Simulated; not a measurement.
# Na_i (8-fold void) (+1) in a 54-atom cell of NaI (Fm-3m), part 2 of 2

One charge state (+1) of a self-interstitial in NaI (Fm-3m), run in a cell of 54 host atoms with 1 Na put in.

Plane-wave PAW DFT, PBEsol; relaxation and single points of a defect supercell at fixed charge in a uniform background.

So far: The starting structure; Relaxation, PBEsol.

## (3) Single point on the relaxed structure

Level of this step: plane-wave PAW DFT, PBEsol; single point of a charged defect supercell on the structure relaxed with PBEsol; PAW set soft_1.

The relaxed structure is kept and the sampling changed to a 2×2×2 shifted mesh. This run also reports how far each state near the gap is spread.

The sampling is now a 2×2×2 shifted mesh.

File qp1.point/input.yaml:

```yaml
crystal:
  checkpoint: "../qp1.relax.run"
  host: checkpoint
total_charge: 1
basis:
  ecutwfc: 420
  xc_grid: 2
hamiltonian:
  xc: pbesol
  pseudopotentials: { kind: paw, paw: { folder: soft_1 }, xc_functional: pbe }
kpoints:
  mp_grid: { grid: [2, 2, 2], shift: [0.5, 0.5, 0.5] }
scf:
  occupations: { method: fermi_dirac, width: 0.01 }
  max_iter: 100
output:
  forces: true
  eigenvalues: true
  charged_corrections:
    epsilon: 3.48
    static_epsilon: 7.34
    defect_position: [0.75, 0.083333, 0.75]
  eigenstates: { localisation: true }
  populations: true
  band_densities: [{ bands: [v1, v1] }, { bands: [c1, c1] }]
  write_density: true
  write_potential: true
  volumetric_format: npy
  elf: true
checkpoint:
  read: "../qp1.relax.run"
  write: "../qp1.point.run"
  compress: false
  write_wavefunctions: false
  write_every: 100000
```

The run is started by

```sh
$ dft run input.yaml --threads 4 --pin off --max-ram 15073MiB --backend cpu --events-out ev --progress --plain --runs-dir out
```

Numbers of over 12 decimals in the logs are rounded to 6 here.

Output:

```text
[...]
crystal.checkpoint: the structure is that of <dir>, a `relax` run, at its step 5: its result, under pbesol at a charge of 1 e; 55 atoms read, 0 with a starting moment; crystal.structure_sha256 for this input is
[...]
Crystal: 55 atoms, lattice volume = 1771.634 Å³
Basis set: ecut = 420 eV, 34621 PW (Γ), exchange–correlation on 192×192×192 points (8 copies of the dense FFT grid, shifted against one another)
Bands: 426, of which v1, the nominal top of the filled ones, is band 355 counted from 1 (354 counted from 0)
Symmetry: 1 space group operations
[...]
k-points: 4 of 8 (time reversal used)
[...]
SCF iter   6: F=-242072.350230 eV  HF=-242072.350230 eV  |F-HF|=1.34e-9  |Δ(HF+E_count)|=   1.16e-7  Δρ=9.77e-7  dr2=2.59e-8  ethr=1.41e-11  ⟨swp⟩=20.8  Hψ=14418  notcnv=0
SCF 1 converged in 6 iterations: F = -242072.350230 eV  dr2 = 2.59e-8
[...]
SCF converged after 6 iterations
Free energy (F): -242072.350230 eV
[...]
Internal energy: -242072.350230 eV  (E = F + TS)
E sigma→0 (E₀):  -242072.350230 eV
Fermi energy:    5.254415 eV
[...]
--- Forces (eV/Å), atoms counted from 1 ---
  atom   1  Na    -0.00009121    -0.00099684     0.00043317
  atom   2  I      0.00157379    -0.00062472    -0.00056968
  [... 2 atoms left out ...]
  atom   5  Na    -0.00954218     0.00757266     0.00619035
  [... 18 atoms left out ...]
  atom  24  I      0.00680436    -0.00015965     0.00034592
  [... 12 atoms left out ...]
  atom  37  Na     0.00953034     0.00852438    -0.01047943
  [... 2 atoms left out ...]
  atom  40  I     -0.00084058    -0.00001043     0.00599632
  atom  41  Na    -0.01071348    -0.00964188    -0.00925314
  atom  42  I     -0.00394554    -0.00691317    -0.00537213
  [... 4 atoms left out ...]
  atom  47  Na     0.00817501    -0.01020646     0.00932500
  [... 4 atoms left out ...]
  atom  52  I     -0.00435488    -0.00031633     0.00010248
  [... 1 atom left out ...]
  atom  54  I      0.00013484     0.00469183     0.00256405
  atom  55  Na     0.00337002     0.00220700     0.00113756
  max |Σ_I F_I| component: 9.34e-7 eV/Å
--- Charged-cell corrections in eV (Makov–Payne, q = +1.000 e, ε = 3.480 of the electrons, 7.340 with the ions) ---
[...]
E_corr1          = +0.493845  (monopole, q²α_M/2εL)
  F Makov-Payne    = n/a  (the rows are of the electrons' constant alone; dft place-levels tells what screens the charge)
[...]
--- Band table (eV) ---
[...]
[... further k-points left out ...]
--- Löwdin populations: 55 sites ---
  site symbol       q [e]
     0     Na      8.3857
     1      I     17.5622
  [... 2 atoms left out ...]
     4     Na      8.3787
  [... 18 atoms left out ...]
    23      I     17.5454
  [... 12 atoms left out ...]
    36     Na      8.3788
  [... 2 atoms left out ...]
    39      I     17.5455
    40     Na      8.3790
    41      I     17.5453
  [... 4 atoms left out ...]
    46     Na      8.3788
  [... 4 atoms left out ...]
    51      I     17.5570
  [... 1 atom left out ...]
    53      I     17.5455
    54     Na      8.4163
  spilling = 0.001652 (of n_electrons = 710.000000)
--- Band densities, each state counted as filled ---
  window                                       electrons  max residual (eV)  cut levels
  bands: [v1, v1]                               2.000000             3.4e-9           1
  bands: [c1, c1]                               2.000000             2.8e-4           0
```

Elapsed: 3.7 min, on 4 threads of Arm Neoverse V2, shared host; peak memory 11 GiB; 15 min of CPU time.

The column dr2 measures how far the density is from self-consistency, as an energy; F and HF (Harris–Foulkes) agree once it is small.

Under PBEsol at a 2×2×2 shifted mesh the largest force component on this structure is 0.01 eV/Å.

States next to the filling edge at the first k-point, on the run's own zero (eigenstates.tsv). The participation number counts the atoms that a state is spread over, of 55; bands count from 0.

```
spin  band  energy (eV)  occupation  participation  largest share on  share
both   349        3.133        2.00           18.4               I34   0.13
both   350        3.136        2.00           24.0                I2   0.06
both   351        3.202        2.00           26.4                I2   0.07
both   352        3.202        2.00           26.4               I44   0.09
both   353        3.333        2.00           28.5                I6   0.06
both   354        3.334        2.00           28.5               I38   0.06
both   355        7.168        0.00           50.4              Na55   0.03
both   356        8.081        0.00           16.3              Na41   0.19
both   357        8.111        0.00           16.6               Na5   0.19
both   358        8.113        0.00           18.2              Na37   0.14
both   359        8.124        0.00           34.0              Na37   0.07
```

Under PBEsol at the first k-point of a 2×2×2 shifted mesh, the highest filled state is spread over 29 of 55 atoms, and the lowest empty one, 3.83 eV above it, is spread over 50 of 55 atoms.

Löwdin populations of the atoms near the centre, and their excess over far atoms of the same element, which can also hold differences between inequivalent host sites (the log counts sites from 0):

```
atom  distance from the centre (Å)  electrons  excess
Na55                          0.01      8.416   0.031
 I24                          2.87     17.545  -0.015
 I40                          2.87     17.545  -0.015
 I54                          2.87     17.545  -0.015
 I42                          2.88     17.545  -0.015
Na41                          3.18      8.379  -0.006
Na47                          3.18      8.379  -0.007
Na37                          3.18      8.379  -0.007
```

Smooth density of the highest filled band in the ac plane at fractional y = 0.083, through the centre, with atoms of Na within 0.45 Å of it.

Values in units of 1e-2 Å⁻³, 13 rows by 16 columns, each cell a mean:
```
0.0 0.2 0.5 0.2 0.0 0.0 0.0 0.1 0.1 0.0 0.0 0.0 0.1 0.1 0.0 0.0
0.0 0.1 0.7 1.0 0.3 0.0 0.0 0.1 0.3 0.1 0.0 0.0 0.1 0.2 0.2 0.1
0.0 0.0 0.1 0.5 0.5 0.1 0.0 0.0 0.1 0.1 0.0 0.0 0.0 0.0 0.2 0.1
0.0 0.0 0.0 0.1 0.1 0.0 0.0 0.0 0.0 0.0 0.0 0.0 0.0 0.0 0.0 0.0
0.0 0.1 0.1 0.1 0.0 0.0 0.1 0.1 0.1 0.0 0.0 0.0 0.0 0.0 0.0 0.0
0.0 0.1 0.4 0.5 0.1 0.0 0.1 0.4 0.5 0.2 0.0 0.0 0.1 0.2 0.1 0.0
0.0 0.0 0.1 0.5 0.3 0.0 0.0 0.1 0.4 0.4 0.1 0.0 0.0 0.1 0.3 0.1
0.0 0.0 0.0 0.1 0.1 0.0 0.0 0.0 0.1 0.2 0.1 0.0 0.0 0.0 0.1 0.1
0.0 0.1 0.1 0.0 0.0 0.0 0.0 0.0 0.0 0.0 0.0 0.0 0.1 0.1 0.0 0.0
0.0 0.2 0.7 0.6 0.1 0.0 0.1 0.3 0.4 0.1 0.0 0.1 0.4 0.6 0.3 0.0
0.0 0.0 0.4 1.1 0.6 0.1 0.0 0.1 0.5 0.5 0.1 0.0 0.1 0.7 1.0 0.3
0.0 0.0 0.0 0.2 0.3 0.1 0.0 0.0 0.1 0.2 0.1 0.0 0.0 0.1 0.4 0.3
0.0 0.0 0.0 0.0 0.0 0.0 0.0 0.0 0.0 0.0 0.0 0.0 0.0 0.0 0.0 0.0
```
Columns run along a (13.6 Å), rows up along c (13.6 Å). Atoms in or near the plane, at fractional coordinates: Na at (0.75, 0.75).

Smooth density of the lowest empty band in the ac plane at fractional y = 0.083, through the centre, with atoms of Na within 0.45 Å of it.

Ten even steps from '0' (0.01 × 1e-2 Å⁻³) to '9' (1.50 × 1e-2 Å⁻³), each cell a mean:
```
00000000000011110000012333210000011111
10000000000111110000001244321000000111
11000000000011110012210134432001220011
11100001100001110002320013443101232000
01100000000000011000110001111110000000
01100000000000001100000012139512110000
11100000000000000111111233313512443211
21100000000000000001122334432112344432
21100000000000000000011233432101123433
21100000000000000000000122221000001222
21100001000000000001000011210002320011
11100001100000000000110001111001332000
01100000000000000000000000011000000000
00000000000000000000000000000110000000
10000000000000000000000000000001111111
11000000000000000000000000000000111111
10000000000000000000000000000000000111
00000000000000000000000000000000000000
00000001000000000001100000000000100000
00000001100000000000110000000000010000
00000000000000000000000000000000000000
00000000000000000000000000000000000000
00000000000000000011111111111111100000
00000000000011110001112222111001111100
```
Columns run along a (13.6 Å), rows up along c (13.6 Å). Atoms in or near the plane, at fractional coordinates: Na at (0.75, 0.75).

ELF in the ac plane at fractional y = 0.083, through the centre, with atoms of Na within 0.45 Å of it. It is the smooth field of the valence electrons, not physical close to the nuclei.

Ten even steps from '0' (0.01) to '9' (0.78), each cell a mean:
```
00267876300100047887520000015788751001
00279999961000059999986200027999998400
00279988998400059998899730026999889962
10148988899840026998889940001589889996
30014799999961002589999940354226999997
20000257999852000136899840464641489986
00000001222210000000123420046673013432
00012210000000011211000000001221000000
00147776300110036776410000024444442000
00159999961000048999972000027999998410
00159998998300048998999510016999899961
10048998899840026998889962003799889996
30003799999962001589999984000369999997
30000247898751000036889863100014799986
10000001222210000000122211000000123332
00012210000000012221000000001221100000
00267876300110036787520011015787741001
00279999961000048999984000016999997300
00279988998400048998899720016998889951
10148998899840026998889972003799888996
30014799999962001589999984100368999997
20000257898751000025777763100014689886
00000001222210000000111110000000122221
00012210000000012221000000001222100000
```
Columns run along a (13.6 Å), rows up along c (13.6 Å). Atoms in or near the plane, at fractional coordinates: Na at (0.75, 0.75).

From the caveats of place-levels on the PBEsol run of this state at a 2×2×2 shifted mesh, each cut to its opening words:

- charge +1: it parts from the run at its places by a charge that spreads by about 3.2 Å along one vector (1.9 Å or more is wide), by its potential at epsilon 3.48, taken [...]
- charge +1: its displacements don't fall off away from the defect: farther atoms stand 0.036 Å off the host's places

## (4) Summary of results

```yaml
charge: +1
total_moment: none, the run has no spin polarisation
energy_gained_in_the_first_finished_relaxation_of_this_state_as_set_up: 0.92 eV, from the start as set up
largest_displacement_from_the_places_given_at_the_start: 0.42 Å
neighbours_of_na55: I 2.87, I 2.87, I 2.87, I 2.87, Na 3.18, Na 3.18, Na 3.18, Na 3.18 Å
highest_filled_state_at_the_first_k_point: spread over 29 of 55 atoms
lowest_empty_state_at_the_first_k_point: 3.83 eV above it, spread over 50 of 55 atoms
```

At charge +1 the cell relaxes by 0.92 eV from its start (a figure that depends in part on that start) in its first finished relaxation; after the last one (PBEsol) atoms stand up to 0.42 Å from the places given at the start; at the first k-point the highest filled state is spread over 29 of 55 atoms and the lowest empty one lies 3.83 eV above it. place-levels (PBEsol) holds charge +1 at 0 μB, and puts (+1/0) at 3.62 eV (with band filling) (no change of the lowest state) above the valence top, with a gap of 3.59 eV. The energy fell by 0.918 eV from the randomly displaced start; against the sites as typed, Na5 ends farthest off, by 0.42 Å. Against a neutral run at the same places, place-levels reads the difference in charge as wide (3.24 Å where it is widest against the cell, wide from 1.92 Å); the carrier so read can be that of either run. What this leaves open: PBEsol makes the gap too small and tends to spread out bound carriers; spin–orbit coupling, which can matter with heavy atoms, is left out.

[Logs are printed without paths, hosts, clocks, repeated set-up lines and the standing remarks that a program may print on its own settings, such as how far it seeks lower states.]

[Hosts, paths, dates, database ids (printed as entryN), source tags and the programs' standing remarks are cut or masked in the printed files.]

[A defect's name tells the site on which it was built; relaxed atoms can leave that site.]

[For some hosts the program warned that the k-mesh of the response run may be too coarse for force constants and the static dielectric constant; such warnings are not shown here.]
